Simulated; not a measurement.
**What BaThO3 (Pm-3m) distorts into**

Aim: this structure of BaThO3 (Pm-3m) is to be tested for unstable modes, and one is followed downhill.

Calculated with an electronic-structure code; DFT PBEsol, scalar-relativistic, plane waves, PAW.

The database entry behind the starting cell is an old determination (1934), so it need not match the best structure at ambient conditions.

## Step 1: The structure

The structure is cubic, space group Pm-3m (No. 221). The conventional cell has a = 4.480 Å, b = 4.480 Å, c = 4.480 Å, α = 90.00°, β = 90.00°, γ = 90.00°. Ba has 12 O at 3.17 Å nearest. Th has 6 O at 2.24 Å nearest. Nearest to O lie 2 Th at 2.24 Å and 4 Ba at 3.17 Å. Farther neighbours and most contacts between anions are not listed.

## Step 2: Response at finite wavevector

Stability and thermal properties need the whole zone. Linear response on a 4×4×4 q mesh gives force constants as far as a supercell of that size would, and the tensors from the zone-centre run are typed in so that the long-range dipole term is interpolated apart.

input.yaml reads:

```yaml
crystal:
  lattice:
    - [4.48, 0.0, 0.0]
    - [0.0, 4.48, 0.0]
    - [0.0, 0.0, 4.48]
  atoms:
    - { symbol: Ba, position: [0.0, 0.0, 0.0] }
    - { symbol: Th, position: [0.5, 0.5, 0.5] }
    - { symbol: O, position: [0.5, 0.5, 0.0] }
    - { symbol: O, position: [0.0, 0.5, 0.5] }
    - { symbol: O, position: [0.5, 0.0, 0.5] }
kpoints:
  mp_grid: { grid: [8, 8, 8] }
hamiltonian:
  xc: pbesol
scf:
  occupations: { method: fixed }
output:
  eigenvalues: true
phonons:
  method: dfpt
  qmesh: [4, 4, 4]
  temperatures: { t_max: 400, t_step: 50 }
  qpath:
    path:
      - [[0.0, 0.0, 0.0], [0.0, 0.5, 0.0], [0.5, 0.5, 0.0], [0.0, 0.0, 0.0], [0.5, 0.5, 0.5], [0.0, 0.5, 0.0]]
      - [[0.5, 0.5, 0.5], [0.5, 0.5, 0.0]]
    npoints: 10
  non_analytic_term:
    high_frequency_dielectric_tensor: [[4.4035, 0.0, 0.0], [0.0, 4.4035, 0.0], [0.0, 0.0, 4.4035]]
    born_effective_charges:
      - { species: Ba, tensor: [[2.7732, 0.0, 0.0], [0.0, 2.7732, 0.0], [0.0, 0.0, 2.7732]] }
      - { species: Th, tensor: [[5.0264, 0.0, 0.0], [0.0, 5.0264, 0.0], [0.0, 0.0, 5.0264]] }
      - { species: O, tensor: [[-1.5887, 0.0, 0.0], [0.0, -1.5887, 0.0], [0.0, 0.0, -4.6221]] }
      - { species: O, tensor: [[-4.6221, 0.0, 0.0], [0.0, -1.5887, 0.0], [0.0, 0.0, -1.5887]] }
      - { species: O, tensor: [[-1.5887, 0.0, 0.0], [0.0, -4.6221, 0.0], [0.0, 0.0, -1.5887]] }
    source: "zone-centre run at this cell"
```

Started as:

```bash
$ dft run input.yaml --threads 8 --pin off --max-ram 16384MiB --backend cpu --events-out ev --progress --plain --runs-dir out
```

Numbers of over 12 decimals in the logs are rounded to 6 here.

What it wrote:

```text
Engine: dft, aarch64-unknown-linux-gnu
Pseudopotentials: kind: paw
Pseudopotential: Ba, paw, valence charge 10, recommended cutoff 420 eV (normal), Ba.paw
Pseudopotential: Th, paw, valence charge 12, recommended cutoff 420 eV (normal), Th.paw
Pseudopotential: O, paw, valence charge 6, recommended cutoff 420 eV (normal), O.paw
Functional definition: PBEsol
  exchange = pbesol_x
  correlation = pbesol_c
Crystal: 5 atoms, lattice volume = 89.915 Å³
Basis set: ecut = 420 eV, 1791 PW (Γ), exchange–correlation on 60×60×60 points (8 copies of the dense FFT grid, shifted against one another)
Bands: 25, of which v1, the nominal top of the filled ones, is band 20 counted from 1 (19 counted from 0)
Symmetry: 48 space group operations
k-points: 35 of 512
Non-local potential: Ba, projectors of the file, l = 0: 3, l = 1: 2, l = 2: 2, l = 3: 2
Non-local potential: Th, projectors of the file, l = 0: 3, l = 1: 2, l = 2: 2, l = 3: 3
Non-local potential: O, projectors of the file, l = 0: 2, l = 1: 2, l = 2: 1
PAW form: soft (Blöchl's): semilocal exchange-correlation on the pseudo side does not see the compensation charge
PAW frozen core: Ba, regenerated for the run's functional, and the local potential with it (the file was generated under x = pbe(κ = 0.804, μ = 0.219515), c = pbe(β = 0.066725))
PAW frozen core: Th, regenerated for the run's functional, and the local potential with it (the file was generated under x = pbe(κ = 0.804, μ = 0.219515), c = pbe(β = 0.066725))
PAW frozen core: O, regenerated for the run's functional, and the local potential with it (the file was generated under x = pbe(κ = 0.804, μ = 0.219515), c = pbe(β = 0.066725))
PAW one-centre angular grid: Ba, 194 points (default); XC on 64 Gauss nodes
PAW one-centre angular grid: Th, 590 points (default); XC on 64 Gauss nodes
PAW one-centre angular grid: O, 110 points (default); XC on 64 Gauss nodes
Initial density: superposition of atomic densities (neutral atoms: chi_scale 0, normalization atom), corrected by the library's trained network
Initial wavefunctions: pseudopotential atomic-orbital guess
Functional: x = pbesol(κ = 0.804, μ = 0.123457), c = pbesol(β = 0.046)
SCF iter   1: F=—  HF=-20610.060581 eV  |F-HF|=—  |Δ(HF+E_count)|=         —  Δρ=1.58e-2  dr2=2.01e-1  ethr=1.77e-3  ⟨swp⟩=5.3  Hψ=3984  notcnv=0  defer=69
preconditioner: auto → Resta (q_TF=auto, 2.384 Å⁻¹)  ε∞=4.4  [insulator: Δε(μ)=2.664 eV  Ē_g=12.828 eV  n_scr=18 (ndim 8)  ℏωp=23.5 eV  f_vac=0.001  ε∞_Penn≈4.4]
SCF iter   2: F=—  HF=-20610.017630 eV  |F-HF|=—  |Δ(HF+E_count)|=   4.30e-2  Δρ=5.44e-3  dr2=1.84e-2  ethr=5.03e-4  ⟨swp⟩=2.5  Hψ=1765  notcnv=0  defer=92
SCF iter   3: F=—  HF=-20610.013556 eV  |F-HF|=—  |Δ(HF+E_count)|=   4.07e-3  Δρ=1.11e-3  dr2=1.10e-3  ethr=4.60e-5  ⟨swp⟩=2.5  Hψ=1328  notcnv=0  defer=99
SCF iter   4: F=—  HF=-20610.013446 eV  |F-HF|=—  |Δ(HF+E_count)|=   1.10e-4  Δρ=1.75e-4  dr2=1.34e-5  ethr=2.74e-6  ⟨swp⟩=2.9  Hψ=1655  notcnv=0  defer=99
SCF iter   5: F=—  HF=-20610.013448 eV  |F-HF|=—  |Δ(HF+E_count)|=   2.75e-6  Δρ=5.34e-5  dr2=3.51e-6  ethr=3.35e-8  ⟨swp⟩=2.0  Hψ=1540  notcnv=0  defer=94
SCF iter   6: F=—  HF=-20610.013446 eV  |F-HF|=—  |Δ(HF+E_count)|=   1.97e-6  Δρ=1.26e-5  dr2=2.27e-7  ethr=8.76e-9  ⟨swp⟩=2.1  Hψ=1185  notcnv=0  defer=59
SCF iter   7: F=—  HF=-20610.013446 eV  |F-HF|=—  |Δ(HF+E_count)|=  6.66e-10  Δρ=1.71e-6  dr2=5.26e-9  ethr=5.67e-10  ⟨swp⟩=2.5  Hψ=1488  notcnv=0  defer=59
SCF iter   8: F=—  HF=-20610.013446 eV  |F-HF|=—  |Δ(HF+E_count)|=  7.28e-11  Δρ=3.03e-7  dr2=7.38e-11  ethr=1.32e-11  ⟨swp⟩=2.0  Hψ=1441  notcnv=0  defer=59
SCF iter   9: F=-20610.013446 eV  HF=-20610.013446 eV  |F-HF|=1.09e-11  |Δ(HF+E_count)|=  1.46e-11  Δρ=4.52e-8  dr2=1.77e-12  ethr=1.00e-12  ⟨swp⟩=14.5  Hψ=6493  notcnv=0
SCF 1 converged in 9 iterations: F = -20610.013446 eV  dr2 = 1.77e-12
  greatest PAW one-centre occupation: 0.981 electrons in one spin orbital (limit 2), on the Th atom at site 1 (counted from 0), in its partial waves of l = 0
NSCF: frozen V_eff on 35 k-points
NSCF: frozen V_eff on 125 k-points
DFPT response loops at q = (0, 0, 0) (fractional): preconditioner auto → none (the input reference at scf.mixing.eps_inf says where Resta's filter doesn't serve); β = 0.50; Broyden in place of MSR1
NSCF: frozen V_eff on 400 k-points
DFPT response loops at q = (0, 0, 0.25) (fractional): preconditioner auto → Resta (q_TF=auto, 2.384 Å⁻¹)  ε∞=4.5 (no band partly filled); β = 1.00, the filter's whole step (`scf.mixing.beta` (0.50) is not read by the response loops at its default; to damp them type it under 1.00, their step now; it binds the ground state too); Broyden in place of MSR1
NSCF: frozen V_eff on 250 k-points
DFPT response loops at q = (0, 0, -0.5) (fractional): mixed as the last ones told, above
NSCF: frozen V_eff on 640 k-points
DFPT response loops at q = (0, 0.25, 0.25) (fractional): mixed as the last ones told, above
NSCF: frozen V_eff on 400 k-points
DFPT response loops at q = (0, 0.25, -0.5) (fractional): mixed as the last ones told, above
NSCF: frozen V_eff on 250 k-points
DFPT response loops at q = (0, -0.5, -0.5) (fractional): mixed as the last ones told, above
NSCF: frozen V_eff on 1024 k-points
DFPT response loops at q = (0.25, 0.25, 0.25) (fractional): mixed as the last ones told, above
NSCF: frozen V_eff on 640 k-points
DFPT response loops at q = (0.25, 0.25, -0.5) (fractional): mixed as the last ones told, above
NSCF: frozen V_eff on 400 k-points
DFPT response loops at q = (0.25, -0.5, -0.5) (fractional): mixed as the last ones told, above
NSCF: frozen V_eff on 250 k-points
DFPT response loops at q = (-0.5, -0.5, -0.5) (fractional): mixed as the last ones told, above
SCF converged after 9 iterations
Free energy (F): -20610.013446 eV
Harris-Foulkes:  -20610.013446 eV  (|F-HF|=1.09e-11)
Internal energy: -20610.013446 eV  (E = F + TS)
E sigma→0 (E₀):  -20610.013446 eV
Fermi energy:    10.170502 eV
--- Per-component energies (eV) ---
  E_band       = -20.509732
  E_kinetic    = 928.731737
  E_local      = -1749.453036  (includes V_loc(G=0)·N_el)
  E_nonlocal   = 364.812600
  E_hartree    = 613.512172
  E_xc         = -776.307577
  E_vxc        = -599.978630  (∫ρ·V_xc dr)
  E_paw        = -17471.502492  (= ΣΔE_a)
  E_vpaw       = -191.654002  (= ΣTr[D̂ρ^β])
  E_aug_tail   = 0.007285  (compensation charges beyond the density's cutoff)
  E_ewald      = -2520.208761
  E_core_change = 0.394625  (= ΣΔE_core)
  E_smearing   = -0.000000  (= −TS)
  E_closure    = 0.000000  (closes the sum)
  Σ components = -20610.013446   (vs F -20610.013446, Δ=0.00e0)
--- Band table (eV; the first three rows and the last of 35) ---
  k-point 0: bands = [... 16 lower, 8.0248, 10.1705, 10.1705, 10.1705, 13.0752, 13.0752, 13.2114, 13.5609, ... 1 higher]
  k-point 1: bands = [... 16 lower, 7.9830, 9.7310, 10.1313, 10.1313, 13.2685, 13.2764, 13.5371, 13.6314, ... 1 higher]
  k-point 2: bands = [... 16 lower, 7.8720, 8.7135, 10.0483, 10.0483, 13.7414, 13.7731, 13.8364, 14.4184, ... 1 higher]
  k-point 34: bands = [... 16 lower, 7.1840, 8.9978, 8.9978, 8.9978, 13.9485, 13.9485, 13.9485, 14.9910, ... 1 higher]
--- Phonons (Γ-DFPT): 4 representative perturbations + reference (Σ response iterations 12) ---
  ASR residual: 3.230e-5 → 0.000e0 eV/Å²; symmetrization residual: 2.222e-6 eV/Å²
  ASR residual per site (eV/Å²): 1.57e-5 1.17e-5 3.23e-5 3.23e-5 3.23e-5
  Γ frequencies (cm⁻¹): -132.75 -132.75 -132.75 -117.83 -117.83 -117.83 0.00 0.00 0.00 119.38 119.38 119.38 536.63 536.63 536.63
--- Phonons (arbitrary-q DFPT): 10 irreducible q on the 4×4×4 mesh ---
  q = [0.0000, 0.0000, 0.0000] (star 1, of the zone-centre solve; hermiticity 2.66e-7, symmetrization 1.10e-13): -132.75 -132.75 -132.75 -117.83 -117.83 -117.83 -0.00 -0.00 0.00 119.38 119.38 119.38 536.63 536.63 536.63
  q = [0.0000, 0.0000, 0.2500] (star 6, 9 solved perturbations in 1560 linear systems a pass and spin channel, the states on 200 of 512 k-point pairs; hermiticity 1.25e-7, symmetrization 6.62e-14): -116.14 -116.14 -93.12 -93.12 -92.75 46.03 46.03 79.68 106.25 114.06 114.06 209.43 537.08 537.08 706.53
  q = [0.0000, 0.0000, -0.5000] (star 3, 9 solved perturbations in 975 linear systems a pass and spin channel, the states on 125 of 512 k-point pairs; hermiticity 1.12e-7, symmetrization 4.42e-11): -93.06 -93.06 -81.08 -81.08 -60.55 81.94 81.94 97.00 106.34 106.34 126.62 250.44 537.48 537.48 720.54
  q = [0.0000, 0.2500, 0.2500] (star 12, 9 solved perturbations in 2460 linear systems a pass and spin channel, the states on 320 of 512 k-point pairs; hermiticity 1.46e-7, symmetrization 8.89e-15): -160.69 -122.66 -93.10 -68.55 -54.13 52.06 75.46 94.31 108.66 144.47 168.45 235.77 536.96 537.43 736.29
  q = [0.0000, 0.2500, -0.5000] (star 12, 15 solved perturbations on 200 of 512 k-point pairs; hermiticity 1.13e-7, symmetrization 4.65e-11): -171.01 -111.61 -95.75 -57.05 -32.76 83.23 89.30 99.42 102.43 168.60 194.24 262.12 536.30 537.74 754.22
  q = [0.0000, -0.5000, -0.5000] (star 3, 9 solved perturbations in 975 linear systems a pass and spin channel, the states on 125 of 512 k-point pairs; hermiticity 1.55e-7, symmetrization 5.37e-11): -198.25 -124.44 -124.44 35.02 77.67 85.30 85.30 104.16 104.16 210.67 210.67 277.03 534.28 537.96 778.08
  q = [0.2500, 0.2500, 0.2500] (star 8, 4 solved perturbations in 1376 linear systems a pass and spin channel, the states on 512 of 512 k-point pairs; hermiticity 6.47e-8, symmetrization 4.80e-14): -166.33 -154.31 -154.31 -57.23 -57.23 51.21 138.12 138.12 139.71 181.96 181.96 241.07 535.74 535.74 761.41
  q = [0.2500, 0.2500, -0.5000] (star 12, 9 solved perturbations in 2460 linear systems a pass and spin channel, the states on 320 of 512 k-point pairs; hermiticity 4.89e-8, symmetrization 4.75e-11): -178.73 -167.13 -154.58 -59.98 -57.16 35.30 136.90 145.99 182.77 193.42 205.46 256.71 534.51 534.53 778.84
  q = [0.2500, -0.5000, -0.5000] (star 6, 9 solved perturbations in 1560 linear systems a pass and spin channel, the states on 200 of 512 k-point pairs; hermiticity 4.63e-8, symmetrization 5.34e-11): -203.28 -176.37 -176.37 -56.85 -56.85 -22.47 146.06 181.67 181.67 222.40 222.40 260.38 531.39 532.97 797.56
  q = [-0.5000, -0.5000, -0.5000] (star 1, 4 solved perturbations in 350 linear systems a pass and spin channel, the states on 125 of 512 k-point pairs; hermiticity 6.40e-8, symmetrization 5.31e-11): -208.30 -208.30 -208.30 -57.32 -57.32 -57.32 190.31 190.31 190.31 243.27 243.27 243.27 528.46 528.46 813.22
  sum rule: each row above includes the acoustic sum rule's correction from the zone centre's row sums; it moved no ω² by more than (0.74 cm⁻¹)²
  mesh force constants: q→R imaginary residual 1.12e-18; ASR residual 3.230e-5 → 0.000e0 eV/Å²; symmetrization residual 3.197e-14 eV/Å²
  interpolated dispersion: 63 rows × 15 modes
  density of states and harmonic sums: on the 16×16×16 q-mesh, interpolated from the force constants of a 4×4×4 supercell (with the dipole–dipole term of supplied tensors)
  largest difference from the sums on the solved wave vectors: F 8.19e-3 eV, S 2.97e-5 and C_V 8.69e-6 eV/K
  zero-point energy: 0.176013 eV/cell   skipped modes (ω ≤ 0): 826, of them read as no rigid motion or as one in doubt: 823 (4.974e0 modes/cell left out, lowest -208.30 cm⁻¹)   left out of the sums: 3.32e-1 of the cell's modes: C_V's classical limit lies that fraction below 3 k_B per atom; for a crystal, a wire or a layer, F and S can be off by more, and a phonons.interpolated_qmesh denser along its periods is the remedy for the sampling
```

The job ended after 8.9 min (8 threads of Arm Neoverse V1, shared host; peak memory 3 GiB; 68 min of CPU time).

The column dr2 measures how far the density is from self-consistency, as an energy; F and HF (Harris–Foulkes) agree once it is small.

This step gave:

* gap on the k-mesh: 2.905 eV
* volume per atom: 17.98 Å³
* sum-rule residual before enforcement: 3.23e-5 eV/Å²
* lowest frequency on the path: -208.3 cm⁻¹
* point group: m-3m
* highest frequency on the path or at a solved wavevector: 813.2 cm⁻¹
* highest optical mode at the zone centre (no LO-TO term): 536.6 cm⁻¹
* lowest optical zone-centre mode: -132.8 cm⁻¹
* lowest mode on the q mesh (acoustic modes at Γ apart): -208.3 cm⁻¹

Frequencies (cm⁻¹) solved at each irreducible wavevector; negative means imaginary. Frequencies by wavevector, by row:

```
q in reciprocal lattice units  star  mode 1  mode 2  mode 3  mode 4  mode 13  mode 14  mode 15
                        0 0 0     1  -132.8  -132.8  -132.8  -117.8    536.6    536.6    536.6
                     0 0 0.25     6  -116.1  -116.1   -93.1   -93.1    537.1    537.1    706.5
                     0 0 -0.5     3   -93.1   -93.1   -81.1   -81.1    537.5    537.5    720.5
                  0 0.25 0.25    12  -160.7  -122.7   -93.1   -68.5      537    537.4    736.3
                  0 0.25 -0.5    12    -171  -111.6   -95.8     -57    536.3    537.7    754.2
                  0 -0.5 -0.5     3  -198.2  -124.4  -124.4      35    534.3      538    778.1
               0.25 0.25 0.25     8  -166.3  -154.3  -154.3   -57.2    535.7    535.7    761.4
               0.25 0.25 -0.5    12  -178.7  -167.1  -154.6     -60    534.5    534.5    778.8
               0.25 -0.5 -0.5     6  -203.3  -176.4  -176.4   -56.9    531.4      533    797.6
               -0.5 -0.5 -0.5     1  -208.3  -208.3  -208.3   -57.3    528.5    528.5    813.2
```

Interpolated from a 4×4×4 q mesh, with the LO-TO term (at Γ the limit along the path; where Γ stands inside the path, tables give the limit on arrival). Phonon branches along the path, in cm⁻¹:

```
    point  branch 1  branch 2  branch 3  branch 4  branch 12  branch 13  branch 14  branch 15
        Γ      -133      -133      -118      -118        157        537        537        692
  halfway      -116      -116       -93       -93        209        537        537        706
        X       -93       -93       -81       -81        250        538        538        720
  halfway      -171      -112       -96       -57        262        536        538        754
        M      -198      -124      -124        35        277        534        538        778
  halfway      -161      -123       -93       -68        236        537        537        736
        Γ      -133      -133      -118      -118        157        537        537        692
  halfway      -166      -154      -154       -57        241        536        536        761
        R      -208      -208      -208       -57        243        528        528        813
  halfway      -179      -167      -155       -60        257        534        534        779
        X       -93       -93       -81       -81        250        538        538        720
jump to R      -208      -208      -208       -57        243        528        528        813
  halfway      -203      -176      -176       -57        260        531        533        798
        M      -198      -124      -124        35        277        534        538        778
```

Symmetry leaves 10 wavevectors to solve. The lowest mode among them, the acoustic zeros apart, lies at q = (-0.5, -0.5, -0.5) and is imaginary, 208.3i cm⁻¹, so the energy falls along it.

## Step 3: The mode frozen in, largest atomic shift 0 Å

The mode followed lies at q = (-0.5, -0.5, -0.5) with frequency 208.3i cm⁻¹ and is 3-fold degenerate, the softest among the wavevectors solved. At small amplitude the distorted cell has space group no. 167 by a symmetry search on the positions. The undistorted cell that holds it gives the zero of energy on the same k mesh.

System of this step: BaThO3. Symmetry: Pm-3m, No. 221, cubic system. Conventional cell: a = 4.480 Å, b = 4.480 Å, c = 4.480 Å, α = 90.00°, β = 90.00°, γ = 90.00°. Ba has 12 O at 3.17 Å nearest. Nearest to Th lie 6 O at 2.24 Å. Nearest to O lie 2 Th at 2.24 Å and 4 Ba at 3.17 Å. Farther neighbours and most contacts between anions are not listed.

input.yaml reads:

```yaml
crystal:
  lattice:
    - [4.48, 4.48, 0.0]
    - [4.48, 0.0, 4.48]
    - [4.48, 0.0, -4.48]
  atoms:
    - { symbol: Ba, position: [0.0, 0.0, 0.0] }
    - { symbol: Ba, position: [0.0, 0.5, 0.5] }
    - { symbol: Th, position: [0.5, 0.25, 0.75] }
    - { symbol: Th, position: [0.5, 0.75, 0.25] }
    - { symbol: O, position: [0.5, 0.0, 0.0] }
    - { symbol: O, position: [0.5, 0.5, 0.5] }
    - { symbol: O, position: [0.5, 0.0, 0.5] }
    - { symbol: O, position: [0.5, 0.5, 0.0] }
    - { symbol: O, position: [0.0, 0.5, 0.0] }
    - { symbol: O, position: [0.0, 0.0, 0.5] }
kpoints:
  mp_grid: { grid: [6, 6, 6] }
hamiltonian:
  xc: pbesol
scf:
  occupations: { method: gaussian, width: 0.02 }
output:
  forces: true
  stress: true
  eigenvalues: true
```

What it wrote:

```text
[...]
Crystal: 10 atoms, lattice volume = 179.831 Å³
Basis set: ecut = 420 eV, 3527 PW (Γ), exchange–correlation on 90×90×90 points (8 copies of the dense FFT grid, shifted against one another)
Bands: 50, of which v1, the nominal top of the filled ones, is band 40 counted from 1 (39 counted from 0)
Symmetry: 96 space group operations
[...]
k-points: 16 of 216
[...]
k-point 0: bands = [... 36 lower, 8.9978, 10.1706, 10.1706, 10.1706, 13.0752, 13.0752, 13.2115, 13.5610, ... 5 higher]
  k-point 1: bands = [... 36 lower, 8.9141, 9.9243, 9.9243, 9.9512, 13.3100, 13.3100, 13.5692, 13.8176, ... 5 higher]
  k-point 2: bands = [... 36 lower, 8.6987, 9.2907, 9.2907, 9.3730, 13.7501, 13.7501, 14.1021, 14.3894, ... 5 higher]
  k-point 15: bands = [... 36 lower, 8.8246, 9.1818, 9.8327, 9.9024, 14.6411, 14.6428, 14.6748, 14.8849, ... 5 higher]
[key lines of the parts left out:]
SCF converged after 6 iterations
Free energy (F): -41220.026628 eV
Fermi energy:    11.622923 eV
P = ⅓ Tr σ = 5.4575 GPa (54.575 kbar)
```

It took 2.3 s on 8 threads; peak memory 0.74 GiB.

This step gave:

- pressure: 5.457 GPa
- energy from the undistorted cell: 0 meV/atom

At this level the gap is 2.90 eV on the k-mesh of the self-consistent run, which can miss the band edges.

[end of part 1 of 3]

[Logs are printed without paths, hosts, clocks, repeated set-up lines and the standing remarks that a program may print on its own settings, such as how far it seeks lower states.]

[Hosts, paths, dates, database ids (printed as entryN), source tags and the programs' standing remarks are cut or masked in the printed files.]
